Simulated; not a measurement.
## Sensitivity of the G0W0 gap of SiC (F-43m)

A base run on SiC (F-43m), then changed inputs.

Main program and level: unnamed code; G0W0 on PBE, plane waves, PAW.

## (1) The starting structure

It takes space group F-43m (No. 216, cubic). Conventional cell: a = 4.358 Å, b = 4.358 Å, c = 4.358 Å, α = 90.00°, β = 90.00°, γ = 90.00°. Si has 4 C at 1.89 Å nearest. Nearest to C lie 4 Si at 1.89 Å. Farther neighbours are not listed.

The cell and positions come from the Crystallography Open Database and are kept as given unless a step says otherwise. The default PAW set here is soft_2. Its files were made with PBE.

## (2) The base run: 6×6×6 mesh, 61 empty bands, screening to 120 eV

Now the one-shot GW correction: screening in the RPA, then the self-energy of the levels asked for.

input.yaml

```yaml
crystal:
  lattice:
    - [0.0, 2.179, 2.179]
    - [2.179, 0.0, 2.179]
    - [2.179, 2.179, 0.0]
  atoms:
    - { symbol: Si, position: [0.0, 0.0, 0.0] }
    - { symbol: C, position: [0.25, 0.25, 0.25] }
kpoints:
  mp_grid: { grid: [6, 6, 6] }
hamiltonian:
  xc: pbe
scf:
  occupations: { method: fixed }
gw:
  n_empty_bands: 61
  ecut_chi: 120
  qp_bands: [v2, c2]
  qp_kpoints: band_edges
  screening: { model: contour_deformation }
```

Started as:

```sh
dft run input.yaml --threads 2 --pin off --max-ram 92160MiB --backend cuda --events-out ev --progress --plain --runs-dir out --devices 1 --max-vram 13GiB  # rebuilt from the run's record
```

Numbers of over 12 decimals in the logs are rounded to 6 here.

The log of the run:

```text
GPUs: using 1 of 1 available (devices: 1).
Engine: dft, x86_64-unknown-linux-gnu
Pseudopotentials: kind: paw
Pseudopotential: Si, paw, valence charge 4, recommended cutoff 420 eV (normal), Si.paw
Pseudopotential: C, paw, valence charge 4, recommended cutoff 420 eV (normal), C.paw
Functional definition: PBE
  parameter kappa = 0.804
  parameter beta = 0.066725
  exchange = pbe_x(kappa = kappa, mu = beta*pi^2/3)
  correlation = pbe_c(beta = beta)
device memory: the entry about to start is reckoned to put 0.4 GiB on a device that reports 54.3 GiB free (of which the cap on the GPU budget leaves the run 13.0 GiB)
GPU FFT provider: cuFFT
GPU libraries: cuBLAS 13.8.2, cuFFT 12.4.0, cuSOLVER 12.3.4
Crystal: 2 atoms, lattice volume = 20.692 Å³
Basis set: ecut = 420 eV, 411 PW (Γ)
Bands: 8, of which v1, the nominal top of the filled ones, is band 4 counted from 1 (3 counted from 0)
Symmetry: 24 space group operations
Space group: F-43m (ITA 216), of the structure as read, at distance tolerance 2.7e-5 Å
k-points: 16 of 216 (time reversal used)
Non-local potential: Si, projectors of the file, l = 0: 2, l = 1: 2, l = 2: 2
Non-local potential: C, projectors of the file, l = 0: 2, l = 1: 2, l = 2: 1
PAW form: soft (Blöchl's): semilocal exchange-correlation on the pseudo side does not see the compensation charge
PAW one-centre angular grid: Si, 110 points (default); XC on 64 Gauss nodes
PAW one-centre angular grid: C, 110 points (default); XC on 64 Gauss nodes
Initial density: superposition of atomic densities (neutral atoms: chi_scale 0, normalization atom), corrected by the library's trained network
Initial wavefunctions: pseudopotential atomic-orbital guess
GPU buffer pool allocated for 13824 grid points (all kernels)
GPU transforms: local potential and band sums: pruned to the plane-wave sphere, on 24×24×24
Functional: x = pbe(κ = 0.804, μ = 0.219515), c = pbe(β = 0.066725)
SCF iter   1: F=—  HF=-887.146339 eV  |F-HF|=—  |Δ(HF+E_count)|=         —  Δρ=1.78e-3  dr2=5.83e-4  ethr=1.77e-3  ⟨swp⟩=4.1  Hψ=901  notcnv=0  defer=24
preconditioner: auto → none  [insulator: Δε(μ)=1.336 eV  Ē_g=14.039 eV  n_scr=0 (ndim 8)  ℏωp=23.1 eV  f_vac=0.000  ε∞_Penn≈3.7]
SCF iter   2: F=—  HF=-887.146470 eV  |F-HF|=—  |Δ(HF+E_count)|=   1.31e-4  Δρ=6.79e-4  dr2=4.79e-5  ethr=7.29e-6  ⟨swp⟩=2.2  Hψ=346  notcnv=0  defer=27
SCF iter   3: F=—  HF=-887.146491 eV  |F-HF|=—  |Δ(HF+E_count)|=   2.16e-5  Δρ=3.28e-4  dr2=4.56e-6  ethr=5.98e-7  ⟨swp⟩=2.8  Hψ=196  notcnv=0  defer=19
SCF iter   4: F=—  HF=-887.146516 eV  |F-HF|=—  |Δ(HF+E_count)|=   2.43e-5  Δρ=3.42e-5  dr2=1.60e-7  ethr=5.69e-8  ⟨swp⟩=2.2  Hψ=196  notcnv=0  defer=27
iter 5 did not close the SCF: its close was put off for the readings that it lacked (scf_convergence_deferred on its scf_iter line)
[...]
E_nonlocal   = 51.834139
  E_hartree    = 32.102573
  E_xc         = -105.505659
  E_vxc        = -109.373697  (∫ρ·V_xc dr)
  E_paw        = -612.101628  (= ΣΔE_a)
  E_vpaw       = -9.226592  (= ΣTr[D̂ρ^β])
  E_aug_tail   = 0.000011  (compensation charges beyond the density's cutoff)
  E_ewald      = -284.783780
  E_smearing   = -0.000000  (= −TS)
  E_closure    = 0.000000  (closes the sum)
  Σ components = -887.146516   (vs F -887.146516, Δ=0.00e0)
--- Band table (eV; the first three rows and the last of 16) ---
  k-point 0: bands = ["-5.9201", "9.4871", "9.4871", "9.4871", "15.6996", "16.7903", "16.7903", "16.7903"]
  k-point 1: bands = ["-5.3807", "7.1151", "9.1573", "9.1573", "15.8186", "17.3075", "17.3075", "17.8290"]
  k-point 2: bands = ["-3.8537", "3.3097", "8.6428", "8.6428", "15.1636", "17.1254", "17.1254", "19.3926"]
  k-point 15: bands = ["-0.7298", "2.1944", "4.9788", "5.1038", "13.4762", "16.5757", "20.3073", "21.6879"]
--- G₀W₀: contour deformation, 7 samples at zero and on the imaginary axis and 2 off it, 216 q-points, 61 empty bands' worth ---
  eigenvalues of the whole cell's RPA ε∞ on this k-mesh (on a slab, of 1 + 4πα/V) = 7.1484, 7.1484, 7.1484; static W/v taken at q = 0 is 0.139892
  bands read: the sum over 65 bands ends inside a degenerate multiplet in 1 slot, whose members it reads at an even weight; the widest, k=0: bands 65 to 67 (counted from 1) at 1/3 each
  gw.qp_kpoints: band_edges: 9 of 16 stored k-points solved, in 1 pass; an edge of the gap read off the rows below is read off those points alone
    valence top: of the k-points left out ik 7 came nearest to being solved in a further pass, in band 4 (counted from 1, as in the quasiparticle table): it holds the edge there only if its correction is more favourable than any solved in that band by at least 1.152 eV; those differ by 0.250 eV
    conduction bottom: of the k-points left out ik 10 came nearest to being solved in a further pass, in band 5 (counted from 1, as in the quasiparticle table): it holds the edge there only if its correction is more favourable than any solved in that band by at least 1.372 eV; those differ by 0.379 eV
    ik  band        ε_KS         Σx   Σc(E_QP)       V_xc       Z   E_QP_lin       E_QP  E_QP is
     0     3      9.4871   -18.3487     2.1403   -15.7263  0.7904     9.0035     9.0051  root
     0     4      9.4871   -18.3487     2.1403   -15.7263  0.7904     9.0035     9.0051  root
     0     5     15.6996    -9.6213    -5.1905   -15.4181  0.7824    16.3098    16.3059  root
     0     6     16.7903    -8.0579    -5.1374   -13.8556  0.7976    17.4547    17.4506  root
     1     3      9.1573   -18.3775     2.2155   -15.6509  0.7893     8.6444     8.6462  root
     1     4      9.1573   -18.3775     2.2155   -15.6509  0.7893     8.6444     8.6462  root
     1     5     15.8186    -8.8265    -5.0551   -14.4819  0.7935    16.4221    16.4189  root
     1     6     17.3075    -7.8659    -5.3208   -13.8664  0.7921    17.9917    17.9872  root
[...]
12     3      6.2987   -18.5907     3.0620   -14.7968  0.7706     5.5605     5.5668  root
    12     4      6.2987   -18.5907     3.0620   -14.7968  0.7706     5.5605     5.5668  root
    12     5     10.8405    -7.1389    -3.9404   -11.3461  0.8180    11.1077    11.1073  root
    12     6     13.8070    -7.4324    -4.4274   -12.3162  0.8203    14.2647    14.2634  root
[key lines of the parts left out:]
SCF converged after 6 iterations
Free energy (F): -887.146516 eV
Fermi energy:    9.487149 eV
```

Wall time 5.8 s (1 × NVIDIA H100 80GB HBM3 (shared by 6 runs) with 2 threads of AMD EPYC 7R13 (Zen 3), shared host); peak memory 0.99 GiB; 7.5 s of CPU time.

In the SCF lines HF is the Harris–Foulkes energy and dr2 the Hartree energy of the density residual, in eV; the loop may stop once dr2 is under the threshold and the program's other checks hold. Hψ counts applications of the Hamiltonian.

This step gave:

| Quantity | Value |
| --- | --- |
| bands summed | 65 |
| RPA ε∞ on this mesh (eigenvalues) | 7.148, 7.148, 7.148 |
| plane waves in the screening matrix | 59 |
| q-points in the mesh | 216 |
| G0W0 gap on the mesh | 2.102 eV |
| k of the valence top | 0, 0, 0 |
| k of the conduction bottom | 0, -0.5, -0.5 |
| starting gap on the mesh | 1.353 eV |
| Z at the valence top | 0.7904 |
| Z at the conduction bottom | 0.8180 |
| least direct G0W0 gap on the computed points | 5.541 eV |

The gap on the mesh goes from 1.35 eV to 2.10 eV, a correction of +0.75 eV. Between the two edge states, bare exchange in place of the xc potential would open the gap by 6.83 eV, and correlation takes back 6.08 eV.

## (3) Variant: coarser q mesh

Changes to input.yaml since step 2:

```diff
@@ -15,4 +15,4 @@
 gw:
-  n_empty_bands: 61
-  ecut_chi: 120
+  n_empty_bands: 46
+  ecut_chi: 100
   qp_bands: [v2, c2]
@@ -20 +20,2 @@
   screening: { model: contour_deformation }
+  q_mesh: [3, 3, 3]
```

The log of the run:

```text
GPUs: using 1 of 1 available (devices: 1).
[...]
GPU FFT provider: cuFFT
GPU libraries: cuBLAS 13.8.2, cuFFT 12.4.0, cuSOLVER 12.3.4
Crystal: 2 atoms, lattice volume = 20.692 Å³
Basis set: ecut = 420 eV, 411 PW (Γ)
Bands: 8, of which v1, the nominal top of the filled ones, is band 4 counted from 1 (3 counted from 0)
[... 1 set-up line as in the run before ...]
[...]
k-points: 16 of 216 (time reversal used)
[...]
GPU buffer pool allocated for 13824 grid points (all kernels)
[...]
SCF iter   1: F=—  HF=-887.146339 eV  |F-HF|=—  |Δ(HF+E_count)|=         —  Δρ=1.78e-3  dr2=5.83e-4  ethr=1.77e-3  ⟨swp⟩=4.1  Hψ=901  notcnv=0  defer=24
[...]
SCF iter   6: F=-887.146516 eV  HF=-887.146516 eV  |F-HF|=1.10e-11  |Δ(HF+E_count)|=   2.32e-9  Δρ=2.88e-7  dr2=1.11e-11  ethr=1.12e-11  ⟨swp⟩=3.4  Hψ=657  notcnv=0
SCF 1 converged in 6 iterations: F = -887.146516 eV  dr2 = 1.11e-11
[...]
NSCF: frozen V_eff on 16 k-points, pencils in batches of 32, up to order 32
[...]
NSCF: frozen V_eff on 16 k-points
G₀W₀ screening: q 1/4
[... further progress lines ...]
[...]
SCF converged after 6 iterations
Free energy (F): -887.146516 eV
[...]
Internal energy: -887.146516 eV  (E = F + TS)
E sigma→0 (E₀):  -887.146516 eV
Fermi energy:    9.487149 eV
[...]
--- Band table (eV; the first three rows and the last of 16) ---
[...]
0     3      9.4871   -18.9743     2.7986   -15.7263  0.7854     9.0362     9.0378  root
     0     4      9.4871   -18.9743     2.7986   -15.7263  0.7854     9.0362     9.0378  root
     0     5     15.6996    -9.2147    -5.4927   -15.4181  0.7732    16.4164    16.4103  root
     0     6     16.7903    -7.7805    -5.3237   -13.8556  0.7917    17.5462    17.5417  root
     1     3      9.1573   -18.8708     2.7731   -15.6509  0.7853     8.7089     8.7105  root
     1     4      9.1573   -18.8708     2.7731   -15.6509  0.7853     8.7089     8.7105  root
     1     5     15.8186    -8.4023    -5.3507   -14.4819  0.7855    16.5518    16.5475  root
     1     6     17.3075    -7.7311    -5.3854   -13.8664  0.7906    18.0638    18.0575  root
[...]
12     3      6.2987   -19.0423     3.5643   -14.7968  0.7669     5.6115     5.6175  root
    12     4      6.2987   -19.0423     3.5643   -14.7968  0.7669     5.6115     5.6175  root
    12     5     10.8405    -6.7332    -4.2826   -11.3461  0.8112    11.1715    11.1708  root
    12     6     13.8070    -7.0744    -4.7047   -12.3162  0.8135    14.3463    14.3441  root
```

Elapsed: 4.8 s, on 1 × NVIDIA H100 80GB HBM3 (shared by 6 runs) with 2 threads; peak memory 0.98 GiB; 5.5 s of CPU time.

Against the base:

```csv
setting,base,variant
empty bands,61,46
screening cutoff (eV),120,100
q mesh,-,"[3, 3, 3]"
```

```csv
quantity,variant,base
starting gap on the mesh,1.353,1.353
G0W0 gap on the mesh,2.133,2.102
least direct G0W0 gap on the computed points,5.553,5.541
Z at the valence top,0.785,0.790
Z at the conduction bottom,0.811,0.818
```

## (4) Results

- base: 2.10 eV, 5.8 s
- coarser q mesh: 2.13 eV, 4.8 s

Coarser q mesh: the gap moves by +0.03 eV; such settings are too crude to quote. The variant differs from the base in empty bands, screening cutoff and q mesh together, so the change can't be laid to one of them. All runs here use a coarse mesh and modest cutoffs; they test settings and are not final values.

[Paths, hosts, dates, memory and timing lines, banners, echoed tables and standing remarks are left out of the program output.]

[Logs are printed without paths, hosts, clocks, repeated set-up lines and the standing remarks that a program may print on its own settings, such as how far it seeks lower states.]

[Runs of the session that timed out or met a known fault of the program may be left out.]

[Cells called generated may have been cut or substituted from an entry of the Crystallography Open Database or the Materials Project.]

[Hosts, paths, dates, database ids (printed as entryN), source tags and the programs' standing remarks are cut or masked in the printed files.]
